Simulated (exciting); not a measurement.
# Na K-edge absorption of NaYS2, all-electron BSE, part 2 of 3

How far do the exchange and direct terms reshape the Na K edge of NaYS2?

exciting sodium; X-ray absorption, core-level Bethe-Salpeter equation, exchange and statically screened direct term, Tamm-Dancoff, all-electron LAPW+lo LDA.

So far. Step 3 (A richer basis for the empty states): Against the first ground state the total energy moves by -6 meV an atom and the gap by 0.00 eV.

### 4. Screening, kernels and BSE for Na atom 4

The absorber has 6 S at 2.91 Å (octahedral, site symmetry -3m).

Contents of input.xml:

```
<input>
  <title>NaYS2</title>
  <structure speciespath="." autormt="false" epslat="1.0e-5">
    <crystal>
      <basevect>3.7420356713 2.1604653020 12.5143963036</basevect>
      <basevect>-3.7420356713 2.1604653020 12.5143963036</basevect>
      <basevect>0.0000000000 -4.3209306043 12.5143963036</basevect>
    </crystal>
    <species speciesfile="Y.xml" rmt="2.464">
      <atom coord="0.5000000000 0.5000000000 0.5000000000"/>
    </species>
    <species speciesfile="S.xml" rmt="2.300">
      <atom coord="0.7574000000 0.7574000000 0.7574000000"/>
      <atom coord="0.2426000000 0.2426000000 0.2426000000"/>
    </species>
    <species speciesfile="Na.xml" rmt="2.300">
      <atom coord="0.0000000000 0.0000000000 0.0000000000"/>
    </species>
  </structure>
  <groundstate do="skip" xctype="LDA_PW" ngridk="3 3 3" rgkmax="7" gmaxvr="14" nempty="8" swidth="0.001" maxscl="100" epsengy="1e-5"/>
  <xs xstype="BSE" ngridk="3 3 3" ngridq="3 3 3" vkloff="0.097 0.273 0.493" rgkmax="7" nempty="40" gqmax="3" lmaxapwwf="5" lmaxemat="2" broad="0.01654" tevout="true">
    <energywindow intv="37.185 38.802" points="440"/>
    <screening screentype="full" nempty="65"/>
    <BSE xas="true" xasspecies="3" xasatom="1" xasedge="K" bsetype="singlet" nstlxas="1 36"/>
    <qpointset>
      <qpoint>0 0 0</qpoint>
    </qpointset>
    <plan>
      <doonly task="xsgeneigvec"/>
      <doonly task="writepmatxs"/>
      <doonly task="scrgeneigvec"/>
      <doonly task="scrwritepmat"/>
      <doonly task="screen"/>
      <doonly task="scrcoulint"/>
      <doonly task="exccoulint"/>
    </plan>
  </xs>
</input>
```

Contents of input.xml for the last start (plan only):

```
  <plan>
    <doonly task="bse"/>
  </plan>
```

The run is started by

```
> OMP_NUM_THREADS=1 mpirun -n 2 exciting
> OMP_NUM_THREADS=2 exciting
```

Numbers of over 12 decimals in the logs are rounded to 6 here.

What it wrote:

```text
| EXCITING SODIUM started for task xsgeneigvec ( 301)                          =
One-shot GS runs for BSE calculations
One-shot GS runs for k+qmt/2 grids
Info(xsgeneigvec): Generating eigenvectors for Q-point      1
Info(xsgeneigvec): Generation of eigenvectors finished
| EXCITING SODIUM started for task writepmatxs ( 320)                          =
Info(writepmatxs): Momentum matrix elements finished
| EXCITING SODIUM started for task scrgeneigvec ( 401)                         =
One-shot GS runs for BSE calculations
One-shot GS runs for k+qmt/2 grids
Info(xsgeneigvec): Generating eigenvectors for Q-point      1
Using screening GS parameters.
Info(xsgeneigvec): Generation of eigenvectors finished
| EXCITING SODIUM started for task scrwritepmat ( 420)                         =
Info(writepmatxs): Momentum matrix elements finished
Info(scrwritepmat): Momentum matrix elements for screening finished
| EXCITING SODIUM started for task screen ( 430)                               =
Info(screenlauncher): Calculating screening for unshifted q-grid.
Info(screenlauncher): Number of q points:       6
Info(screenlauncher): lowest (partially)  unoccupied state:     17
Info(screenlauncher): highest (partially) occupied state  :     16
Info(screenlauncher): number of occupied states considered:   16
Info(screenlauncher): number of unoccupied states considered:   66
Info(screenlauncher): Starting loop over q-points
Info(screenlauncher): Screening for unshifted q-grid finished
Info(screenlauncher): Screening finished
| EXCITING SODIUM started for task scrcoulint ( 440)                           =
Info(scrcoulintlauncher): Setting up screened Coulomb interaction matrix W.
Info(scrcoulintlauncher): Using momentum transfer vectors from list :   1 to  1
Info(scrcoulintlauncher): Calculating screened Coulomb interaction matrix W
Info(scrcoulintlauncher): Momentum transfer list index: iqmt=  1
Info(scrcoulintlauncher): Momentum transfer: vqmtl=   0.000   0.000   0.000
Info(scrcoulintlauncher): Calculating RR block of W
Info(scrcoulint): Inspecting occupations...
Info(setranges_modxs): Number of non-reduced k-points:       27
Info(setranges_modxs): Number of states considered:       57
Info(setranges_modxs): Number of (partially) occupied states:        2
Info(setranges_modxs): Highest (partially) occupied states:       16
Info(setranges_modxs): Number of (partially) unoccupied states:       41
Info(setranges_modxs): Lowest (partially) unoccupied states:       17
Info(scrcoulint): Selecting transitions...
Info(select_transitions): Inspecting transitions in the  band interval:
  lowest occupied state:   1
  highest occupied state:   2
  lowest unoccupied state:  17
  highest unoccupied state:  52
  Opening gap with a scissor of:      0.000/H      0.000/eV
Info(select_transitions): Number of participating transitions:    1944
Info(scrcoulint): Size of file SCCLI will be about     0.029200 GB
Info(scrcoulint): Using q-grid
Info(scrcoulint): Number of reduced q-points:      6
Info(scrcoulint): Number of non-reduced q-points:     27
Info(scrcoulint): Calculating W(G1,G2,qr) fourier coefficients
Info(scrcoulint): Calculating W matrix elements
Info(scrcoulintlauncher): Screened coulomb interaction finished for iqmt=   1
| EXCITING SODIUM started for task exccoulint ( 441)                           =
Info(exccoulintlauncher): Setting up exchange interaction matrix V.
Info(exccoulintlauncher): Using momentum transfer vectors from list :   1 to  1
Info(exccoulintlauncher):Calculating exchange interaction matrix V
Info(exccoulintlauncher): Momentum transfer list index: iqmt=  1
Info(exccoulintlauncher): Momentum transfer: vqmtl=   0.000   0.000   0.000
Info(exccoulintlauncher): Calculating RR block of V
Info(exccoulint): Inspecting occupations...
Info(setranges_modxs): Number of non-reduced k-points:       27
Info(setranges_modxs): Number of states considered:       57
Info(setranges_modxs): Number of (partially) occupied states:        2
Info(setranges_modxs): Highest (partially) occupied states:       16
Info(setranges_modxs): Number of (partially) unoccupied states:       41
Info(setranges_modxs): Lowest (partially) unoccupied states:       17
Info(exccoulint): Selecting transitions...
Info(select_transitions): Inspecting transitions in the  band interval:
  lowest occupied state:   1
  highest occupied state:   2
  lowest unoccupied state:  17
  highest unoccupied state:  52
  Opening gap with a scissor of:      0.000/H      0.000/eV
Info(select_transitions): Number of participating transitions:    1944
Info(exccoulint): Size of file EXCLI will be about     0.029200 GB
Info(exccoulint): Generating plane wave matrix elements for momentum transfer iqmt=   1
  Timing (in seconds)	   :     609.194
Info(exccoulint): Generating V matrix elements
Info(exccoulint): Zeroing Coulomb potential at G+qmt index:  1
Info(exccoulintlauncher): Exchange interaction finished for iqmt=   1
| EXCITING SODIUM started for task bse ( 445)                                  =
Info(bselauncher): Init time:    0.946592
Info(bselauncher): Setting up and diagonalizing BSE Hamiltonian.
Info(bselauncher): Using momentum transfer vectors from list :   1 to  1
Info(bselauncher): Distributing qmt-points over   1 processes.
Info(bselauncher): BSE type: singlet
Info(bselauncher): Momentum transfer list index: iqmt=  1
Info(bselauncher): Momentum transfer: vqmtl=   0.000   0.000   0.000
Info(bse): Inspecting occupations...
Info(setranges_modxs): Number of non-reduced k-points:       27
Info(setranges_modxs): Number of states considered:       57
Info(setranges_modxs): Number of (partially) occupied states:        2
Info(setranges_modxs): Highest (partially) occupied states:       16
Info(setranges_modxs): Number of (partially) unoccupied states:       41
Info(setranges_modxs): Lowest (partially) unoccupied states:       17
Info(select_transitions): Inspecting transitions in the  band interval:
  lowest occupied state:   1
  highest occupied state:   2
  lowest unoccupied state:  17
  highest unoccupied state:  52
  Opening gap with a scissor of:      0.000/H      0.000/eV
Info(select_transitions): Number of participating transitions:    1944
Info(bse): Selecting transitions...
Info(bse):bsegap (eV):  1023.739508
Info(bse): Assembling BSE matrix
  RR/RA blocks of global BSE-Hamiltonian:
  Size of the Hamiltonian:    1944
  Number of k-points:      27
  Distributing matrix to   1 processes
  Local matrix shape   1944 x  1944
Info(bse): max local RAM needed for BSE matrices ~     0.056314 GB
Info(setup_bse_block): Setting up RR part of hamiltonian
Info(setup_bse_block): Singlet spin state
Info(bse): Diagonalizing RR Hamiltonian (TDA)
Info(bse): Invoking Lapack routine ZHEEVR
      1944 eigen solutions found in the interval:
         i1=       1 i2=    1944
Info(bse): Writing excition energies and oscillator strengths to text file.
Info(makespectrum_dist): Making spectrum using formula for coupling with time reversed AR basis.
Info(makespectrum_dist): Using formalism for vanishing momentum transfer.
Info(writederived): Writing quantities derived from the macroscopic dielectric function.
Info(bselauncher): Spectrum finished for iqmt=  1
Info(bselauncher): All done for BSE type singlet
```

It took 16 min on 2 MPI ranks of AMD EPYC 9R14 (Zen 4), shared host.

Wall time by task: xsgeneigvec 5.5 s, writepmatxs 7.2 s, scrgeneigvec 4.1 s, scrwritepmat 4.1 s, screen 91 s, scrcoulint 3.9 min, exccoulint 10 min, bse 7 s.

The Na K spectrum of Na atom 4 (energy from the Kohn–Sham onset, core level to the lowest empty state found on the meshes used, 1023.74 eV; the shifted mesh sets it, since it comes nearer the band minimum than the ground-state mesh; Im ε scaled to the maximum of the singlet run; cut below the end of the band set):

```tsv
E (eV)	isotropic	ε ⊥ c	ε ∥ c
-2.5	0.02	0.02	0.02
-2.0	0.03	0.03	0.03
-1.5	0.04	0.04	0.03
-1.0	0.05	0.05	0.05
-0.5	0.07	0.08	0.06
0.0	0.12	0.13	0.09
0.5	0.20	0.22	0.15
1.0	0.35	0.39	0.26
1.5	0.64	0.67	0.58
2.0	0.94	0.82	1.17
2.5	0.97	1.00	0.92
3.0	0.77	0.82	0.66
3.5	0.64	0.64	0.63
4.0	0.60	0.58	0.63
4.5	0.56	0.55	0.58
5.0	0.55	0.52	0.61
5.5	0.58	0.53	0.66
6.0	0.48	0.46	0.51
6.5	0.45	0.43	0.49
7.0	0.45	0.43	0.50
7.5	0.42	0.42	0.41
8.0	0.39	0.41	0.36
8.5	0.36	0.37	0.33
9.0	0.34	0.36	0.30
9.5	0.35	0.38	0.27
10.0	0.35	0.37	0.30
10.5	0.36	0.37	0.34
11.0	0.35	0.37	0.32
11.5	0.32	0.33	0.31
12.0	0.29	0.28	0.31
12.5	0.27	0.27	0.28
13.0	0.26	0.28	0.23
13.5	0.29	0.32	0.22
14.0	0.27	0.29	0.24
14.5	0.26	0.26	0.27
15.0	0.27	0.25	0.32
15.5	0.31	0.28	0.38
16.0	0.30	0.25	0.40
16.5	0.29	0.24	0.38
17.0	0.23	0.20	0.30
17.5	0.21	0.17	0.29
18.0	0.21	0.18	0.26
18.5	0.24	0.24	0.24
```

Maxima (height): 2.3 eV (1.00), 5.4 eV (0.58), 10.3 eV (0.36), 13.5 eV (0.29) and 15.5 eV (0.31).

The Hamiltonian has 1944 rows. The lowest groups of eigenvalues and the brightest ones, on the scale above. Core spinors bring spin-forbidden partners, so dark means forbidden by spin or by symmetry, and the shifted mesh splits states that symmetry would keep together:

```tsv
energy (eV)	states within 10 meV	relative strength
-0.523	2	3.6e-4
-0.444	2	dark
-0.221	2	2.4e-4
-0.199	2	0.0013
-0.164	2	5.2e-4
0.047	2	0.013
0.617	2	0.12
1.536	2	0.52
1.589	2	0.27
1.711	4	0.30
2.014	4	1.00
2.256	4	0.27
2.580	4	0.62
5.278	2	0.28
```

### 5. Independent particles

Changes to input.xml since step 4:

```diff
@@ -23,3 +23,3 @@
     <screening screentype="full" nempty="65"/>
-    <BSE xas="true" xasspecies="3" xasatom="1" xasedge="K" bsetype="singlet" nstlxas="1 36"/>
+    <BSE xas="true" xasspecies="3" xasatom="1" xasedge="K" bsetype="IP" nstlxas="1 36"/>
     <qpointset>
@@ -28,9 +28,3 @@
     <plan>
-      <doonly task="xsgeneigvec"/>
-      <doonly task="writepmatxs"/>
-      <doonly task="scrgeneigvec"/>
-      <doonly task="scrwritepmat"/>
-      <doonly task="screen"/>
-      <doonly task="scrcoulint"/>
-      <doonly task="exccoulint"/>
+      <doonly task="bse"/>
     </plan>
```

The run is started by

```
> OMP_NUM_THREADS=2 exciting
```

What it wrote:

```text
| EXCITING SODIUM started for task bse ( 445)                                  =
Info(bselauncher): Init time:    0.948452
Info(bselauncher): Setting up and diagonalizing BSE Hamiltonian.
Info(bselauncher): Using momentum transfer vectors from list :   1 to  1
Info(bselauncher): Distributing qmt-points over   1 processes.
Info(bselauncher): BSE type: IP
Info(bselauncher): Momentum transfer list index: iqmt=  1
Info(bselauncher): Momentum transfer: vqmtl=   0.000   0.000   0.000
Info(bse): Inspecting occupations...
Info(setranges_modxs): Number of non-reduced k-points:       27
[...]
highest unoccupied state:  52
  Opening gap with a scissor of:      0.000/H      0.000/eV
Info(select_transitions): Number of participating transitions:    1944
Info(bse): Selecting transitions...
Info(bse):bsegap (eV):  1023.739508
Info(bse): IP requested, nothing much to do
Info(bse): Writing excition energies and oscillator strengths to text file.
Info(makespectrum_dist): Making spectrum using formula for coupling with time reversed AR basis.
Info(makespectrum_dist): Using formalism for vanishing momentum transfer.
Info(writederived): Writing quantities derived from the macroscopic dielectric function.
Info(bselauncher): Spectrum finished for iqmt=  1
Info(bselauncher): All done for BSE type IP
```

Elapsed: 3 s, on 2 threads.

Maxima (height): 6.5 eV (0.43), 8.7 eV (0.48), 11.8 eV (0.48), 14.5 eV (0.42) and 17.1 eV (0.50); 1 lower ones aren't listed. Against the singlet run the r.m.s. difference is 66 %. The highest maximum lies at 17.1 eV (0.50), against 2.3 eV (1.00).

### 6. Exchange alone

Changes to input.xml since step 5:

```diff
@@ -23,3 +23,3 @@
     <screening screentype="full" nempty="65"/>
-    <BSE xas="true" xasspecies="3" xasatom="1" xasedge="K" bsetype="IP" nstlxas="1 36"/>
+    <BSE xas="true" xasspecies="3" xasatom="1" xasedge="K" bsetype="RPA" nstlxas="1 36"/>
     <qpointset>
```

The run is started by

```
> OMP_NUM_THREADS=2 exciting
```

What it wrote:

```text
| EXCITING SODIUM started for task bse ( 445)                                  =
Info(bselauncher): Init time:    0.940810
Info(bselauncher): Setting up and diagonalizing BSE Hamiltonian.
Info(bselauncher): Using momentum transfer vectors from list :   1 to  1
Info(bselauncher): Distributing qmt-points over   1 processes.
Info(bselauncher): BSE type: RPA
Info(bselauncher): Momentum transfer list index: iqmt=  1
Info(bselauncher): Momentum transfer: vqmtl=   0.000   0.000   0.000
Info(bse): Inspecting occupations...
Info(setranges_modxs): Number of non-reduced k-points:       27
[...]
Info(setup_bse_block): Setting up RR part of hamiltonian
Info(setup_bse_block): Using RPA approximation
Info(bse): Diagonalizing RR Hamiltonian (TDA)
Info(bse): Invoking Lapack routine ZHEEVR
      1944 eigen solutions found in the interval:
         i1=       1 i2=    1944
Info(bse): Writing excition energies and oscillator strengths to text file.
Info(makespectrum_dist): Making spectrum using formula for coupling with time reversed AR basis.
Info(makespectrum_dist): Using formalism for vanishing momentum transfer.
Info(writederived): Writing quantities derived from the macroscopic dielectric function.
Info(bselauncher): Spectrum finished for iqmt=  1
Info(bselauncher): All done for BSE type RPA
```

Run time: 7.5 s. Hardware: 2 threads.

Maxima (height): 6.5 eV (0.43), 8.7 eV (0.48), 11.8 eV (0.48), 14.5 eV (0.42) and 17.1 eV (0.50); 1 lower ones aren't listed. The spectrum is that of the independent-particle run within 1 %.

### 7. Broadening

Changed against the first singlet run: half width (eV) from 0.45 to 1.35.

Changes to input.xml since step 6:

```diff
@@ -20,6 +20,6 @@
   <groundstate do="skip" xctype="LDA_PW" ngridk="3 3 3" rgkmax="7" gmaxvr="14" nempty="8" swidth="0.001" maxscl="100" epsengy="1e-5"/>
-  <xs xstype="BSE" ngridk="3 3 3" ngridq="3 3 3" vkloff="0.097 0.273 0.493" rgkmax="7" nempty="40" gqmax="3" lmaxapwwf="5" lmaxemat="2" broad="0.01654" tevout="true">
+  <xs xstype="BSE" ngridk="3 3 3" ngridq="3 3 3" vkloff="0.097 0.273 0.493" rgkmax="7" nempty="40" gqmax="3" lmaxapwwf="5" lmaxemat="2" broad="0.04961" tevout="true">
     <energywindow intv="37.185 38.802" points="440"/>
     <screening screentype="full" nempty="65"/>
-    <BSE xas="true" xasspecies="3" xasatom="1" xasedge="K" bsetype="RPA" nstlxas="1 36"/>
+    <BSE xas="true" xasspecies="3" xasatom="1" xasedge="K" bsetype="singlet" nstlxas="1 36"/>
     <qpointset>
```

The run is started by

```
> OMP_NUM_THREADS=2 exciting
```

What it wrote:

```text
| EXCITING SODIUM started for task bse ( 445)                                  =
Info(bselauncher): Init time:    0.961993
Info(bselauncher): Setting up and diagonalizing BSE Hamiltonian.
Info(bselauncher): Using momentum transfer vectors from list :   1 to  1
Info(bselauncher): Distributing qmt-points over   1 processes.
Info(bselauncher): BSE type: singlet
Info(bselauncher): Momentum transfer list index: iqmt=  1
Info(bselauncher): Momentum transfer: vqmtl=   0.000   0.000   0.000
Info(bse): Inspecting occupations...
[...]
Info(setup_bse_block): Setting up RR part of hamiltonian
Info(setup_bse_block): Singlet spin state
Info(bse): Diagonalizing RR Hamiltonian (TDA)
Info(bse): Invoking Lapack routine ZHEEVR
      1944 eigen solutions found in the interval:
         i1=       1 i2=    1944
Info(bse): Writing excition energies and oscillator strengths to text file.
Info(makespectrum_dist): Making spectrum using formula for coupling with time reversed AR basis.
Info(makespectrum_dist): Using formalism for vanishing momentum transfer.
Info(writederived): Writing quantities derived from the macroscopic dielectric function.
Info(bselauncher): Spectrum finished for iqmt=  1
Info(bselauncher): All done for BSE type singlet
```

Elapsed: 7.5 s, on 2 threads.

Against the singlet run the r.m.s. difference is 22 %. The highest maximum lies at 2.6 eV (0.62), against 2.3 eV (1.00). Only the width of each line changes; the area stays. A table step wider than the lines misses their tops.

```tsv
E (eV)	first run	this run
-9.0	0.01	0.02
-8.0	0.01	0.02
-7.0	0.01	0.02
-6.0	0.01	0.03
-5.0	0.01	0.03
-4.0	0.01	0.04
-3.0	0.02	0.06
-2.0	0.03	0.08
-1.0	0.05	0.13
0.0	0.12	0.22
1.0	0.35	0.39
2.0	0.94	0.58
3.0	0.77	0.61
4.0	0.60	0.55
5.0	0.55	0.50
6.0	0.48	0.46
7.0	0.45	0.42
8.0	0.39	0.38
9.0	0.34	0.35
10.0	0.35	0.34
11.0	0.35	0.32
12.0	0.29	0.29
13.0	0.26	0.28
14.0	0.27	0.27
15.0	0.27	0.27
16.0	0.30	0.26
17.0	0.23	0.24
18.0	0.21	0.22
```

### 8. Another input

In this try the input is made faulty on purpose, to show what that does.

Changes to input.xml since step 7:

```diff
@@ -20,6 +20,6 @@
   <groundstate do="skip" xctype="LDA_PW" ngridk="3 3 3" rgkmax="7" gmaxvr="14" nempty="8" swidth="0.001" maxscl="100" epsengy="1e-5"/>
-  <xs xstype="BSE" ngridk="3 3 3" ngridq="3 3 3" vkloff="0.097 0.273 0.493" rgkmax="7" nempty="40" gqmax="3" lmaxapwwf="5" lmaxemat="2" broad="0.04961" tevout="true">
+  <xs xstype="BSE" ngridk="3 3 3" ngridq="3 3 3" vkloff="0.097 0.273 0.493" rgkmax="7" nempty="7" gqmax="3" lmaxapwwf="5" lmaxemat="2" broad="0.01654" tevout="true">
     <energywindow intv="37.185 38.802" points="440"/>
     <screening screentype="full" nempty="65"/>
-    <BSE xas="true" xasspecies="3" xasatom="1" xasedge="K" bsetype="singlet" nstlxas="1 36"/>
+    <BSE xas="true" xasspecies="3" xasatom="1" xasedge="K" bsetype="singlet" nstlxas="1 3"/>
     <qpointset>
@@ -28,3 +28,5 @@
     <plan>
-      <doonly task="bse"/>
+      <doonly task="writepmatxs"/>
+      <doonly task="scrcoulint"/>
+      <doonly task="exccoulint"/>
     </plan>
```

Contents of input.xml for the last start (plan only):

```
  <plan>
    <doonly task="bse"/>
  </plan>
```

The run is started by

```
> OMP_NUM_THREADS=1 mpirun -n 2 exciting
> OMP_NUM_THREADS=2 exciting
```

What it wrote:

```text
| EXCITING SODIUM started for task writepmatxs ( 320)                          =
Info(writepmatxs): Momentum matrix elements finished
| EXCITING SODIUM started for task scrcoulint ( 440)                           =
Info(scrcoulintlauncher): Setting up screened Coulomb interaction matrix W.
Info(scrcoulintlauncher): Using momentum transfer vectors from list :   1 to  1
Info(scrcoulintlauncher): Calculating screened Coulomb interaction matrix W
Info(scrcoulintlauncher): Momentum transfer list index: iqmt=  1
[...]
Info(setup_bse_block): Setting up RR part of hamiltonian
Info(setup_bse_block): Singlet spin state
Info(bse): Diagonalizing RR Hamiltonian (TDA)
Info(bse): Invoking Lapack routine ZHEEVR
       162 eigen solutions found in the interval:
         i1=       1 i2=     162
Info(bse): Writing excition energies and oscillator strengths to text file.
Info(makespectrum_dist): Making spectrum using formula for coupling with time reversed AR basis.
Info(makespectrum_dist): Using formalism for vanishing momentum transfer.
Info(writederived): Writing quantities derived from the macroscopic dielectric function.
Info(bselauncher): Spectrum finished for iqmt=  1
Info(bselauncher): All done for BSE type singlet
```

Elapsed: 99 s, on 2 MPI ranks.

Wall time by task: writepmatxs 5.4 s, scrcoulint 37 s, exccoulint 52 s, bse 1.1 s.

(Continued in part 3 of 3.)

[Banner, clock and machine lines of the logs are left out without a mark of their own.]

[Logs are printed without paths, hosts, clocks, repeated set-up lines and the standing remarks that a program may print on its own settings, such as how far it seeks lower states.]

[Hosts, paths, dates, database ids (printed as entryN), source tags and the programs' standing remarks are cut or masked in the printed files.]
